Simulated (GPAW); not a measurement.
# N K ELNES/XANES of N on a B site in SiB6 from DFT, part 2 of 2

Aim: near-edge spectra at the defect, next to it and farther off in N on a B site in SiB6.

GPAW 26.7.0; X-ray absorption from dipole matrix elements to empty bands, plane-wave PAW PBE.

So far. Step 7 (Spectrum with XCH, B atom 17): Main maxima below 22 eV (height): 2.0 eV (1.70), 8.3 eV (1.41), 10.9 eV (1.32) and 20.1 eV (0.56).  Step 7 (Spectrum with XCH, B atom 17): The total-energy difference is 193.76 eV. One term is added: -5.59 eV, since the hole is spin-paired here and a spin-polarised one costs that much less in the free atom (computed apart). The photon energy is then 188.17 eV. The functional leaves an error of a few eV in such absolute values.

## (8) Spectrum with XCH, B atom 27

The absorber has 1 B at 1.67 Å, 1 B at 1.75 Å, 2 B at 1.77 Å and 1 B at 1.86 Å (5-fold; 3.0 Å from the defect atom).

Contents of xas.py:

```python
import numpy as np
from ase import Atoms
from ase.parallel import parprint, paropen
from gpaw import GPAW, PW, FermiDirac, Mixer, MixerDif, setup_paths
from gpaw.test import gen
setup_paths.insert(0, '.')
gen('B', name='fch1s', xcname='PBE', corehole=(1, 0, 1), write_xml=True)
from gpaw.mpi import world
world.barrier()

atoms = Atoms('Si4NB23',
    cell=[[4.13, 4.13, 4.13],
     [-4.13, 4.13, -4.13],
     [-4.13, -4.13, 4.13]],
    scaled_positions=[[0.9533567, 0, 0.8713054],
     [0.9536696, 0.582358, 0.4536377],
     [0.3713078, 0, 0.4533103],
     [0.3713117, 0.417642, 0.8712798],
     [0.6554864, 0, 0.1555099],
     [0.6755407, 0.5000006, 0.6755531],
     [0.1590808, 0, 0.6590785],
     [0.1755401, 0.4999994, 0.1755525],
     [0.3709446, 0, 0.8709649],
     [0.373918, 0.500003, 0.3739298],
     [0.8429575, 0, 0.3429816],
     [0.873915, 0.499997, 0.8739268],
     [0.6673868, 0.1493756, 0.0180295],
     [0.6687426, 0.6486573, 0.52009],
     [0.1433541, 0.1512471, 0.4920847],
     [0.175415, 0.6500471, 0.0253971],
     [0.5180112, 0.8506244, 0.8686539],
     [0.5253679, 0.3499529, 0.3753499],
     [0.992107, 0.8487529, 0.3408376],
     [0.0200853, 0.3513427, 0.8714327],
     [0.3686256, 0.850625, 0.0180271],
     [0.3714084, 0.3513421, 0.5200936],
     [0.8408223, 0.8487473, 0.4921191],
     [0.87533, 0.3499529, 0.0253865],
     [0.5180006, 0.149375, 0.1674021],
     [0.5253771, 0.6500471, 0.6754336],
     [0.992075, 0.1512527, 0.6433718],
     [0.0200663, 0.6486579, 0.1687515]],
    pbc=True)
atoms.calc = calc = GPAW(legacy_gpaw=True, mode=PW(450, force_complex_dtype=True), xc='PBE', setups={26: 'fch1s'},
    kpts={'size': (3, 3, 3), 'gamma': True}, occupations=FermiDirac(0.1),
    charge=-1, mixer=Mixer(0.1, 5, 50), maxiter=150,
    convergence={'density': 0.0001, 'eigenstates': 1e-6}, txt='scf.txt')
energy = atoms.get_potential_energy() + calc.get_reference_energy()
ef = calc.get_fermi_level()
out = dict(energy=energy, fermi=ef, forces=atoms.get_forces().tolist())
parprint(f'all-electron energy {energy:.4f} eV, Fermi level {ef:.4f} eV')
ev = np.array([[calc.get_eigenvalues(k, s) for k in range(len(calc.get_ibz_k_points()))] for s in range(calc.get_number_of_spins())])
out['homo'], out['lumo'], out['counts'] = ev[ev < ef].max(), ev[ev > ef].min(), sorted(set((ev < ef).sum((0, 2)).tolist()))
out['filled'] = (ev[:, 0] < ef).sum(1).tolist()

from ase.units import Ha
from gpaw.xas import dipole_matrix_elements
nb = int(calc.get_number_of_electrons() / 2) + 133
top, nb = nb, nb + 8 + nb // 12
nscf = calc.fixed_density(kpts={'size': (4, 4, 4), 'gamma': True}, nbands=nb,
    convergence={'bands': top, 'eigenstates': 5e-3}, maxiter=60, txt='nscf.txt')
cell = atoms.cell.array
ops = [cell.T @ U.T @ np.linalg.inv(cell.T) for U in nscf.wfs.kd.symmetry.op_scc]
E = np.arange(-6, 28, 0.1)
fwhm = np.interp(E, [4, 25], [0.9, 3.5])
Y, X, zero, highest = 0, 0, 1e9, 1e9
for spin in range(nscf.get_number_of_spins()):
    wfs = nscf.wfs
    mine = wfs.bd.get_slice()  # this rank's bands
    A = dipole_matrix_elements(wfs.setups[26])
    eps = np.zeros((wfs.kd.nibzkpts, nb))
    d = np.zeros((3, A.shape[1], wfs.kd.nibzkpts, nb), complex)
    for kpt in wfs.kpt_u:
        if kpt.s == spin and 26 in kpt.P_ani:
            eps[kpt.k, mine] = kpt.eps_n * Ha
            d[:, :, kpt.k, mine] = (kpt.weight * wfs.nspins / 2) ** 0.5 * np.inner(A, kpt.P_ani[26])
    world.sum(eps)
    world.sum(d)
    T = np.einsum('amkn,bmkn->abkn', d, d.conj()).real
    T = sum(np.einsum('ai,ijkn,bj->abkn', R, T, R) for R in ops) / len(ops)
    empty = eps > ef
    zero, highest = min(zero, eps[empty].min()), min(highest, eps[:, top - 1].min())
    lines = [(eps, T, empty)] if spin == 0 else lines + [(eps, T, empty)]
for eps, T, empty in lines:
    f = np.einsum('aakn->akn', T).reshape(3, -1)
    x = eps.ravel() - zero
    w = np.interp(x, E, fwhm) / 2.35482
    g = np.exp(-0.5 * ((E[:, None] - x) / w) ** 2) / (w * (2 * np.pi) ** 0.5)
    Y = Y + (f * empty.ravel()) @ g.T
    X = X + (f * ~empty.ravel()) @ g.T
out.update(E=E.round(2).tolist(), xas=Y.tolist(), xes=X.tolist(), zero=zero, valid=highest - zero, nk=len(eps), nb=nb)
for i in range(0, len(E), 10):
    parprint(f'{E[i]:7.2f}', *(f'{v:10.3e}' for v in Y[:, i]))
import json
with paropen('out.json', 'w') as f:
    json.dump(out, f)
```

Started as:

```sh
$ OMP_NUM_THREADS=1 mpirun -n 4 gpaw python xas.py
```

Run time: 5 min. Hardware: 4 MPI ranks of Arm Neoverse V1, shared host; peak memory 0.71 GiB; 20 min of CPU time.

The B K spectrum, B atom 27, excited-electron core hole (neutral cell) (energy from the lowest empty level; intensity scaled to a mean of 1 over the first 20 eV):

```csv
E (eV),isotropic,ε ∥ x,ε ∥ y,ε ∥ z
-2.0,0.00,0.00,0.00,0.00
-1.5,0.00,0.00,0.00,0.00
-1.0,0.00,0.00,0.00,0.00
-0.5,0.05,0.02,0.04,0.09
0.0,0.27,0.11,0.25,0.44
0.5,0.59,0.28,0.53,0.96
1.0,0.80,0.46,0.68,1.25
1.5,0.90,0.62,0.84,1.23
2.0,1.19,0.80,1.49,1.29
2.5,1.40,0.73,1.97,1.50
3.0,1.39,0.60,1.94,1.63
3.5,1.33,0.62,1.57,1.79
4.0,1.23,0.56,1.37,1.75
4.5,0.97,0.45,1.29,1.15
5.0,0.72,0.42,1.03,0.70
5.5,0.68,0.55,0.77,0.71
6.0,0.78,0.73,0.75,0.87
6.5,0.93,0.92,0.87,1.01
7.0,1.18,1.22,1.16,1.17
7.5,1.39,1.51,1.37,1.30
8.0,1.47,1.63,1.36,1.41
8.5,1.48,1.62,1.28,1.53
9.0,1.44,1.56,1.21,1.54
9.5,1.36,1.46,1.17,1.44
10.0,1.29,1.35,1.21,1.32
10.5,1.26,1.25,1.31,1.23
11.0,1.25,1.22,1.37,1.16
11.5,1.23,1.25,1.36,1.10
12.0,1.19,1.29,1.29,1.00
12.5,1.12,1.30,1.19,0.88
13.0,1.05,1.27,1.09,0.77
13.5,0.98,1.24,1.00,0.72
14.0,0.95,1.22,0.91,0.70
14.5,0.93,1.26,0.84,0.68
15.0,0.90,1.31,0.77,0.63
15.5,0.87,1.34,0.69,0.57
16.0,0.81,1.33,0.59,0.51
16.5,0.74,1.26,0.50,0.47
17.0,0.68,1.14,0.45,0.45
17.5,0.63,1.00,0.43,0.46
18.0,0.59,0.88,0.43,0.47
18.5,0.58,0.80,0.43,0.49
19.0,0.57,0.76,0.43,0.52
19.5,0.58,0.75,0.44,0.54
20.0,0.58,0.75,0.44,0.56
20.5,0.58,0.73,0.44,0.55
21.0,0.56,0.70,0.44,0.53
21.5,0.52,0.64,0.43,0.49
22.0,0.48,0.57,0.42,0.46
22.5,0.45,0.50,0.41,0.43
23.0,0.41,0.43,0.40,0.41
```

Main maxima below 22 eV (height): 2.6 eV (1.41) and 8.4 eV (1.48). 

The total-energy difference is 193.85 eV. With the free-atom term of -5.59 eV for this edge, the photon energy is 188.26 eV.

## (9) The sites side by side

```csv
atom,surroundings,onset shift (eV),energy of the highest intensity below 16 eV
17,"1 B at 1.66 Å, 1 N at 1.68 Å, 1 B at 1.73 Å and 2 B at 1.74 Å (5-fold; 1.7 Å from the defect atom)",+0.00,2.0
27,"1 B at 1.67 Å, 1 B at 1.75 Å, 2 B at 1.77 Å and 1 B at 1.86 Å (5-fold; 3.0 Å from the defect atom)",+0.09,8.4
```

On one energy scale, from the first site's zero:

```csv
E (eV),atom 17,atom 27
-2.0,0.00,0.00
-1.0,0.00,0.00
0.0,0.30,0.22
1.0,1.05,0.77
2.0,1.70,1.13
3.0,1.21,1.40
4.0,0.96,1.25
5.0,0.73,0.75
6.0,0.77,0.76
7.0,1.17,1.14
8.0,1.39,1.46
9.0,1.34,1.45
10.0,1.26,1.30
11.0,1.32,1.25
12.0,1.21,1.20
13.0,1.08,1.06
14.0,1.04,0.95
15.0,0.93,0.91
16.0,0.72,0.82
17.0,0.56,0.69
18.0,0.51,0.60
19.0,0.53,0.57
20.0,0.56,0.58
21.0,0.53,0.56
22.0,0.47,0.49
23.0,0.43,0.42
```

## (10) Outcome

```
absorber and edge                               : N K, atom 5 of the ground-state input (counted from 1)
surroundings                                    : 1 B at 1.55 Å and 4 B at 1.68 Å (5-fold; the defect atom itself)
highest intensity below 16 eV                   : 5.1 eV above the zero, height 1.87
photon energy of the zero, with the added terms : 400.6 eV (raw 408.4 eV; uncertain by a few eV)
```

In words: The N K edge of atom 5, with 1 B at 1.55 Å and 4 B at 1.68 Å (5-fold; the defect atom itself), has its highest intensity of the first 16 eV at 5.1 eV above the zero, near 406 eV in photon energy (uncertain by a few eV), 1.9 times the mean level of the first 20 eV (Gaussian full width 0.9 eV up to 4 eV, rising linearly to 3.5 eV at 25 eV). The B K spectra of the 2 sites differ in shape by up to 12 % r.m.s. after the best shift, and their zeros spread over 0.09 eV. At the N K edge of atom 5 polarisation matters most near 5.4 eV, where the curves differ by 2.4 on this scale. The cell shows no gap over 0.35 eV; the host's own band filling, the defect's levels or the functional may be the cause. In so small a cell the defects form an ordered array, and no site is far from one. The mesh is coarse (0.27 Å⁻¹ between points), so small maxima may be mesh ripples.

[Logs are printed without paths, hosts, clocks, repeated set-up lines and the standing remarks that a program may print on its own settings, such as how far it seeks lower states.]

[Hosts, paths, dates, database ids (printed as entryN), source tags and the programs' standing remarks are cut or masked in the printed files.]

[Lists of maxima count a maximum above −3 eV only where it reaches 4 % of the highest in the window and stands out from its surroundings by 2 % of it (1.5 % where it reaches 55 %); shoulders and weaker maxima are passed over, and of the rest the first, up to two pre-edge ones and the few strongest are named.]
